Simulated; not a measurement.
## AlIr (Pm-3m): cost and accuracy of phonon frequencies

Which level is worth its cost for the vibrations of AlIr (Pm-3m)?

Main program and level: unnamed code; DFT PBEsol, scalar-relativistic, plane waves, PAW, in the first sound run; inputs show where later runs differ.

Most raw output is cut from this account.

**1. Set-up**

It takes space group Pm-3m (No. 221, cubic). Conventional cell: a = 2.995 Å, b = 2.995 Å, c = 2.995 Å, α = 90.00°, β = 90.00°, γ = 90.00°. Al has 8 Ir at 2.59 Å nearest. Nearest to Ir lie 8 Al at 2.59 Å. Farther neighbours are not listed.

**2. Relaxation**

Harmonic phonons are second derivatives at a point where the forces vanish, and they are wanted at zero stress, so atoms and cell are relaxed first.

Contents of input.yaml:

```yaml
crystal:
  lattice:
    - [2.99455485, 0.0, 0.0]
    - [0.0, 2.99455485, 0.0]
    - [0.0, 0.0, 2.99455485]
  atoms:
    - { symbol: Al, position: [0.0, 0.0, 0.0] }
    - { symbol: Ir, position: [0.5, 0.5, 0.5] }
kpoints:
  mp_grid: { grid: [14, 14, 14] }
hamiltonian:
  xc: pbesol
scf:
  occupations: { method: gaussian, width: 0.1 }
output:
  forces: true
  stress: true
  eigenvalues: true
  write_density: true
  write_potential: true
  elf: true
  volumetric_format: npy
relax:
  adjacent_minimum: "off"
  f_tol: 0.005
  max_steps: 80
  cell: { stress_tol: 0.05 }
```

On the command line:

```console
> dft run input.yaml --threads 4 --pin off --max-ram 7168MiB --backend cpu --events-out ev --progress --plain --runs-dir out
```

It took 2.8 s on 4 threads of Arm Neoverse V2, shared host; peak memory 0.35 GiB; 9.7 s of CPU time.

Step by step:

| step | energy less that of the first step (eV) | largest force component (eV/Å) | pressure (GPa) | volume (Å³) |
| --- | --- | --- | --- | --- |
| 1 | 0.0000 | 0.0000 | -1.27 | 26.85 |
| 2 | -0.0005 | 0.0000 | 0.60 | 26.65 |
| 3 | -0.0006 | 0.0000 | -0.01 | 26.71 |
| 4* | -0.0006 | 0.0000 | -0.01 | 26.71 |

Relaxation steps marked * repeat the geometry before them on a plane-wave basis chosen anew for their cell, so energy and pressure can jump there.

The run keeps the 48 symmetry operations that it works with, so distortions that break them were not tested.

| conventional cell, symmetrised | before | after | change |
| --- | --- | --- | --- |
| a (Å) | 2.995 | 2.989 | -0.2 % |
| b (Å) | 2.995 | 2.989 | -0.2 % |
| c (Å) | 2.995 | 2.989 | -0.2 % |
| volume (Å³/atom) | 13.43 | 13.36 | -0.5 % |

The relaxed structure:

```xyz
2
Lattice="2.9894 0.0000 0.0000 0.0000 2.9894 0.0000 0.0000 0.0000 2.9894" Properties=species:S:1:pos:R:3 pbc="T T T"
Al    0.0000    0.0000    0.0000
Ir    1.4947    1.4947    1.4947
```

Numbers from this step:

```
pressure          : -0.005921 GPa
volume per atom   : 13.36 Å³
gap on the k-mesh : 0 eV
```

Electrostatic potential energy in the ac plane at fractional y = 0.000, with atoms of Al within 0.2 Å of it. With pseudopotentials it is smooth inside the atoms' cores, unlike the true potential.

Ten even steps from '_' (0 eV) to '@' (19 eV):
```
##**--__..++%%@@@@%%++..__--**
==--____--**%%@@@@%%**--____--
______::++%%@@@@@@@@%%++::____
....--++##%%@@@@@@@@%%##++--..
++++**%%%%@@@@@@@@@@@@%%%%**++
%%%%%%@@@@@@@@@@@@@@@@@@@@%%%%
@@@@@@@@@@@@@@@@@@@@@@@@@@@@@@
@@@@@@@@@@@@@@@@@@@@@@@@@@@@@@
%%%%%%@@@@@@@@@@@@@@@@@@@@%%%%
++++**%%%%@@@@@@@@@@@@%%%%**++
....--++##%%@@@@@@@@%%##++--..
______::++%%@@@@@@@@%%++::____
==--____--**%%@@@@%%**--____--
##**--__..++%%@@@@%%++..__--**
####==__..++%%@@@@%%++..__==##
```
Columns run along a (3.0 Å; values clipped at the 3rd and 97th percentile), rows up along c (3.0 Å). Atoms in or near the plane, at fractional coordinates: Al at (0.00, 0.00).

ELF in the ac plane at fractional y = 0.000, with atoms of Al within 0.2 Å of it. It is the smooth field of the valence electrons, not physical close to the nuclei.

Ten even steps from '0' (0.00) to '9' (0.47):
```
100157766775100
000478877887400
014799877899741
457999888899975
678999888899987
678888888888887
667788888888776
667788888888776
678888888888887
678999888899987
457999888899975
014799877899741
000478877887400
100157766775100
110046666664001
```
Columns run along a (3.0 Å), rows up along c (3.0 Å). Atoms in or near the plane, at fractional coordinates: Al at (0.00, 0.00).

Valence density in the ac plane at fractional y = 0.000, with atoms of Al within 0.2 Å of it. It is the smooth field of the valence electrons, not physical close to the nuclei.

Values in e/Å³, 15 rows by 15 columns:
```
0.06 0.06 0.08 0.14 0.20 0.22 0.21 0.20 0.20 0.21 0.22 0.20 0.14 0.08 0.06
0.07 0.08 0.12 0.18 0.23 0.23 0.23 0.22 0.22 0.23 0.23 0.23 0.18 0.12 0.08
0.12 0.14 0.18 0.23 0.25 0.25 0.25 0.24 0.24 0.25 0.25 0.25 0.23 0.18 0.14
0.19 0.20 0.23 0.25 0.27 0.27 0.27 0.27 0.27 0.27 0.27 0.27 0.25 0.23 0.20
0.21 0.22 0.23 0.25 0.27 0.28 0.29 0.29 0.29 0.29 0.28 0.27 0.25 0.23 0.22
0.21 0.21 0.23 0.25 0.27 0.29 0.31 0.32 0.32 0.31 0.29 0.27 0.25 0.23 0.21
0.20 0.20 0.22 0.24 0.27 0.29 0.32 0.33 0.33 0.32 0.29 0.27 0.24 0.22 0.20
0.20 0.20 0.22 0.24 0.27 0.29 0.32 0.33 0.33 0.32 0.29 0.27 0.24 0.22 0.20
0.21 0.21 0.23 0.25 0.27 0.29 0.31 0.32 0.32 0.31 0.29 0.27 0.25 0.23 0.21
0.21 0.22 0.23 0.25 0.27 0.28 0.29 0.29 0.29 0.29 0.28 0.27 0.25 0.23 0.22
0.19 0.20 0.23 0.25 0.27 0.27 0.27 0.27 0.27 0.27 0.27 0.27 0.25 0.23 0.20
0.12 0.14 0.18 0.23 0.25 0.25 0.25 0.24 0.24 0.25 0.25 0.25 0.23 0.18 0.14
0.07 0.08 0.12 0.18 0.23 0.23 0.23 0.22 0.22 0.23 0.23 0.23 0.18 0.12 0.08
0.06 0.06 0.08 0.14 0.20 0.22 0.21 0.20 0.20 0.21 0.22 0.20 0.14 0.08 0.06
0.06 0.06 0.07 0.12 0.19 0.21 0.21 0.20 0.20 0.21 0.21 0.19 0.12 0.07 0.06
```
Columns run along a (3.0 Å), rows up along c (3.0 Å). Atoms in or near the plane, at fractional coordinates: Al at (0.00, 0.00).

In this step the volume went from 13.43 to 13.36 Å³/atom.

**3. Tight relaxation**

Phonons need a cell at rest on their own settings, so the relaxation is repeated with tight tolerances on forces and stress on the k mesh and occupations of the first response run.

Contents of input.yaml:

```yaml
crystal:
  lattice:
    - [2.9893788916, 0.0, 0.0]
    - [0.0, 2.9893788916, 0.0]
    - [0.0, 0.0, 2.9893788916]
  atoms:
    - { symbol: Al, position: [0.0, 0.0, 0.0] }
    - { symbol: Ir, position: [0.5, 0.5, 0.5] }
kpoints:
  mp_grid: { grid: [16, 16, 16] }
hamiltonian:
  xc: pbesol
scf:
  occupations: { method: methfessel_paxton, width: 0.2 }
output:
  forces: true
  stress: true
  eigenvalues: true
relax:
  adjacent_minimum: "off"
  f_tol: 0.001
  max_steps: 60
  cell: { stress_tol: 0.01 }
```

The job ended after 2.9 s (4 threads; peak memory 0.36 GiB; 9.9 s of CPU time).

Little changed from the start: no atom moved by 0.005 Å and no cell edge by 0.1 %.

This step gave:

* pressure: 3.34e-4 GPa
* volume per atom: 13.35 Å³

The forces vanish by symmetry and the pressure is 0.000 GPa, within the tolerances set. The cell now holds 13.35 Å³/atom.

**4. Phonons at this level, cutoff 420 eV, task phonons by linear response**

Phonons at the base level, against which the other rungs are read.

Contents of input.yaml:

```yaml
crystal:
  lattice:
    - [2.9888042097, 0.0, 0.0]
    - [0.0, 2.9888042097, 0.0]
    - [0.0, 0.0, 2.9888042097]
  atoms:
    - { symbol: Al, position: [0.0, 0.0, 0.0] }
    - { symbol: Ir, position: [0.5, 0.5, 0.5] }
kpoints:
  mp_grid: { grid: [16, 16, 16] }
hamiltonian:
  xc: pbesol
scf:
  occupations: { method: methfessel_paxton, width: 0.2 }
output:
  eigenvalues: true
phonons:
  method: dfpt
  qmesh: [2, 2, 2]
  temperatures: { t_max: 1000, t_step: 50 }
  qpath:
    path:
      - [[0.0, 0.0, 0.0], [0.0, 0.5, 0.0], [0.5, 0.5, 0.0], [0.0, 0.0, 0.0], [0.5, 0.5, 0.5], [0.0, 0.5, 0.0]]
      - [[0.5, 0.5, 0.5], [0.5, 0.5, 0.0]]
    npoints: 10
```

Elapsed: 40 s, on 4 threads; peak memory 0.94 GiB; 2.5 min of CPU time.

Numbers from this step:

```yaml
sum_rule_residual_before_enforcement: 1.06e-4 eV/Å²
lowest_frequency_on_the_path: 0 cm⁻¹
point_group: m-3m
highest_frequency_on_the_path_or_at_a_solved_wavevector: 440.3 cm⁻¹
mean_frequency: 231 cm⁻¹
highest_optical_mode_at_the_zone_centre_no_lo_to_term: 292.4 cm⁻¹
lowest_optical_zone_centre_mode: 292.4 cm⁻¹
lowest_mode_on_the_q_mesh_acoustic_modes_at_gamma_apart: 110.9 cm⁻¹
edges_of_the_widest_gap_between_branches_on_path_and_mesh: 176.7, 274.9 cm⁻¹
```

Patterns of degenerate modes are one choice out of their space. Modes at Γ, with each element's share of the kinetic energy:

| mode | frequency (cm⁻¹) | symmetry | Al % | Ir % |
| --- | --- | --- | --- | --- |
| 1 | 0.0 | acoustic | 12 | 88 |
| 2 | 0.0 | acoustic | 12 | 88 |
| 3 | 0.0 | acoustic | 12 | 88 |
| 4 | 292.4 | T1u | 88 | 12 |
| 5 | 292.4 | T1u | 88 | 12 |
| 6 | 292.4 | T1u | 88 | 12 |

Displacements in mode 4 (292.4 cm⁻¹), the largest set to 1:
```
Al1  0.00  0.12  1.00
Ir2  0.00 -0.02 -0.14
```

Interpolated from a 2×2×2 q mesh, rough between the solved points. The phonon branches at the labelled points (cm⁻¹):

| point | branch 1 | branch 2 | branch 3 | branch 4 | branch 5 | branch 6 |
| --- | --- | --- | --- | --- | --- | --- |
| Γ | 0 | 0 | 0 | 292 | 292 | 292 |
| halfway | 79 | 79 | 132 | 296 | 296 | 371 |
| X | 111 | 111 | 177 | 301 | 301 | 440 |
| halfway | 118 | 133 | 156 | 288 | 325 | 393 |
| M | 124 | 138 | 138 | 275 | 345 | 345 |
| halfway | 100 | 112 | 145 | 292 | 342 | 354 |
| Γ | 0 | 0 | 0 | 292 | 292 | 292 |
| halfway | 128 | 128 | 139 | 331 | 336 | 336 |
| R | 164 | 164 | 164 | 349 | 349 | 349 |
| halfway | 130 | 146 | 152 | 314 | 325 | 370 |
| X | 111 | 111 | 177 | 301 | 301 | 440 |
| jump to R | 164 | 164 | 164 | 349 | 349 | 349 |
| halfway | 145 | 152 | 152 | 314 | 347 | 347 |
| M | 124 | 138 | 138 | 275 | 345 | 345 |

Acoustic zeros apart, the lowest mode solved is real, 111 cm⁻¹.

**5. Relaxation at the next level, cutoff 420 eV, level LDA, PAW**

LDA is the simplest rung. It overbinds, so a smaller cell is to be expected. The cell is relaxed at this level first, starting from the base cell; the level goes from PBEsol, PAW to LDA, PAW.

This step: DFT LDA, scalar-relativistic, plane waves, PAW.

input.yaml, the sections that differ from step 4:

```yaml
hamiltonian:
  xc: lda
output:
  forces: true
  stress: true
  eigenvalues: true
relax:
  adjacent_minimum: "off"
  f_tol: 0.001
  max_steps: 60
  cell: { stress_tol: 0.01 }
# crystal, kpoints, scf: as in step 4
# phonons: removed
```

The job ended after 3.5 s (4 threads; peak memory 0.36 GiB; 12 s of CPU time).

Step by step:

| step | energy less that of the first step (eV) | largest force component (eV/Å) | pressure (GPa) | volume (Å³) |
| --- | --- | --- | --- | --- |
| 1 | 0.0000 | 0.0000 | -5.00 | 26.70 |
| 2 | -0.0069 | 0.0000 | 2.44 | 25.93 |
| 3 | -0.0086 | 0.0000 | -0.09 | 26.17 |
| 4 | -0.0087 | 0.0000 | 0.00 | 26.17 |
| 5* | -0.0085 | 0.0000 | 0.00 | 26.17 |

Relaxation steps marked * repeat the geometry before them on a plane-wave basis chosen anew for their cell, so energy and pressure can jump there.

The run keeps the 48 symmetry operations that it works with, so distortions that break them were not tested.

| conventional cell, symmetrised | before | after | change |
| --- | --- | --- | --- |
| a (Å) | 2.989 | 2.969 | -0.7 % |
| b (Å) | 2.989 | 2.969 | -0.7 % |
| c (Å) | 2.989 | 2.969 | -0.7 % |
| volume (Å³/atom) | 13.35 | 13.08 | -2.0 % |

Final coordinates:

```xyz
2
Lattice="2.9688 0.0000 0.0000 0.0000 2.9688 0.0000 0.0000 0.0000 2.9688" Properties=species:S:1:pos:R:3 pbc="T T T"
Al    0.0000    0.0000    0.0000
Ir    1.4844    1.4844    1.4844
```

Numbers from this step:

```
pressure        : -0.004220 GPa
volume per atom : 13.08 Å³
```

The volume is 13.08 Å³/atom, -2.0 % against the base level.

The cell shrank by 2.0 % in volume.

**6. Phonons at this level, cutoff 420 eV, task phonons by linear response (run 2)**

Phonons at this level's own cell.

Contents of input.yaml:

```yaml
crystal:
  lattice:
    - [2.9687922902, 0.0, 0.0]
    - [0.0, 2.9687922902, 0.0]
    - [0.0, 0.0, 2.9687922902]
  atoms:
    - { symbol: Al, position: [0.0, 0.0, 0.0] }
    - { symbol: Ir, position: [0.5, 0.5, 0.5] }
kpoints:
  mp_grid: { grid: [16, 16, 16] }
hamiltonian:
  xc: lda
scf:
  occupations: { method: methfessel_paxton, width: 0.2 }
output:
  eigenvalues: true
phonons:
  method: dfpt
  qmesh: [2, 2, 2]
  temperatures: { t_max: 1000, t_step: 50 }
  qpath:
    path:
      - [[0.0, 0.0, 0.0], [0.0, 0.5, 0.0], [0.5, 0.5, 0.0], [0.0, 0.0, 0.0], [0.5, 0.5, 0.5], [0.0, 0.5, 0.0]]
      - [[0.5, 0.5, 0.5], [0.5, 0.5, 0.0]]
    npoints: 10
```

Run time: 39 s. Hardware: 4 threads; peak memory 0.92 GiB; 2.4 min of CPU time.

The highest optical mode at the zone centre (no LO-TO term) is 294.9 cm⁻¹, +2.5 cm⁻¹ against the base run, at a volume -2.0 % from the base. Acoustic zeros apart, the lowest mode solved is real, 112 cm⁻¹.

**7. Relaxation at the next level, cutoff 925.187 eV, level BLYP, NC**

BLYP is a GGA built for molecules and tends to give solids large cells. Norm-conserving potentials are used, which need a higher cutoff. The cell is relaxed at this level first, starting from the base cell; the level goes from PBEsol, PAW to BLYP, NC, with a cutoff of 925 eV. More than one thing changes, so a shift can't be laid on one alone.

This step: DFT BLYP, scalar-relativistic, plane waves, norm-conserving pseudopotentials.

Contents of input.yaml:

```yaml
crystal:
  lattice:
    - [2.9888042097, 0.0, 0.0]
    - [0.0, 2.9888042097, 0.0]
    - [0.0, 0.0, 2.9888042097]
  atoms:
    - { symbol: Al, position: [0.0, 0.0, 0.0] }
    - { symbol: Ir, position: [0.5, 0.5, 0.5] }
kpoints:
  mp_grid: { grid: [16, 16, 16] }
hamiltonian:
  xc: blyp
  pseudopotentials: { kind: nc }
scf:
  occupations: { method: methfessel_paxton, width: 0.2 }
output:
  forces: true
  stress: true
  eigenvalues: true
relax:
  adjacent_minimum: "off"
  f_tol: 0.001
  max_steps: 60
  cell: { stress_tol: 0.01 }
```

The job ended after 16 s (4 threads; peak memory 0.43 GiB).

Relaxation path:

| step | energy less that of the first step (eV) | largest force component (eV/Å) | pressure (GPa) | volume (Å³) |
| --- | --- | --- | --- | --- |
| 1 | 0.0000 | 0.0000 | 14.76 | 26.70 |
| 2 | -0.0654 | 0.0000 | -4.35 | 29.07 |
| 3 | -0.0744 | 0.0000 | -0.50 | 28.49 |
| 4 | -0.0745 | 0.0000 | 0.00 | 28.42 |
| 5* | -0.0750 | 0.0000 | 0.04 | 28.42 |
| 6 | -0.0750 | 0.0000 | 0.00 | 28.43 |
| 7* | -0.0750 | 0.0000 | 0.00 | 28.43 |

Relaxation steps marked * repeat the geometry before them on a plane-wave basis chosen anew for their cell, so energy and pressure can jump there.

The run keeps the 48 symmetry operations that it works with, so distortions that break them were not tested.

| conventional cell, symmetrised | before | after | change |
| --- | --- | --- | --- |
| a (Å) | 2.989 | 3.052 | +2.1 % |
| b (Å) | 2.989 | 3.052 | +2.1 % |
| c (Å) | 2.989 | 3.052 | +2.1 % |
| volume (Å³/atom) | 13.35 | 14.21 | +6.5 % |

Final coordinates:

```cif
data_structure
_symmetry_space_group_name_H-M 'P 1'
_symmetry_Int_Tables_number 1
_cell_length_a 3.0520
_cell_length_b 3.0520
_cell_length_c 3.0520
_cell_angle_alpha 90.000
_cell_angle_beta 90.000
_cell_angle_gamma 90.000
_cell_volume 28.43
loop_
_atom_site_label
_atom_site_type_symbol
_atom_site_fract_x
_atom_site_fract_y
_atom_site_fract_z
_atom_site_occupancy
Al1 Al 0.00000 0.00000 0.00000 1
Ir2 Ir 0.50000 0.50000 0.50000 1
```

The volume is 14.21 Å³/atom, +6.5 % against the base level.

The cell grew by 6.5 % in volume.

**8. Phonons at this level, cutoff 925.187 eV, task phonons by linear response**

input.yaml, the sections that differ from step 7:

```yaml
crystal:
  lattice:
    - [3.0520115254, 0.0, 0.0]
    - [0.0, 3.0520115254, 0.0]
    - [0.0, 0.0, 3.0520115254]
  atoms:
    - { symbol: Al, position: [0.0, 0.0, 0.0] }
    - { symbol: Ir, position: [0.5, 0.5, 0.5] }
output:
  eigenvalues: true
phonons:
  method: dfpt
  qmesh: [2, 2, 2]
  temperatures: { t_max: 1000, t_step: 50 }
  qpath:
    path:
      - [[0.0, 0.0, 0.0], [0.0, 0.5, 0.0], [0.5, 0.5, 0.0], [0.0, 0.0, 0.0], [0.5, 0.5, 0.5], [0.0, 0.5, 0.0]]
      - [[0.5, 0.5, 0.5], [0.5, 0.5, 0.0]]
    npoints: 10
# kpoints, hamiltonian, scf: as in step 7
# relax: removed
```

Elapsed: 1.9 min, on 4 threads; peak memory 2 GiB.

Patterns of degenerate modes are one choice out of their space. Modes at Γ, with each element's share of the kinetic energy:

| mode | frequency (cm⁻¹) | symmetry | Al % | Ir % |
| --- | --- | --- | --- | --- |
| 1 | 0.0 | acoustic | 12 | 88 |
| 2 | 0.0 | acoustic | 12 | 88 |
| 3 | 0.0 | acoustic | 12 | 88 |
| 4 | 240.3 | T1u | 88 | 12 |
| 5 | 240.3 | T1u | 88 | 12 |
| 6 | 240.3 | T1u | 88 | 12 |

The highest optical mode at the zone centre (no LO-TO term) is 240.3 cm⁻¹, -52.1 cm⁻¹ against the base run, at a volume +6.5 % from the base. Acoustic zeros apart, the lowest mode solved is real, 84.6 cm⁻¹.

(Part 1 of 2 ends here.)

[Logs are printed without paths, hosts, clocks, repeated set-up lines and the standing remarks that a program may print on its own settings, such as how far it seeks lower states.]

[Hosts, paths, dates, database ids (printed as entryN), source tags and the programs' standing remarks are cut or masked in the printed files.]
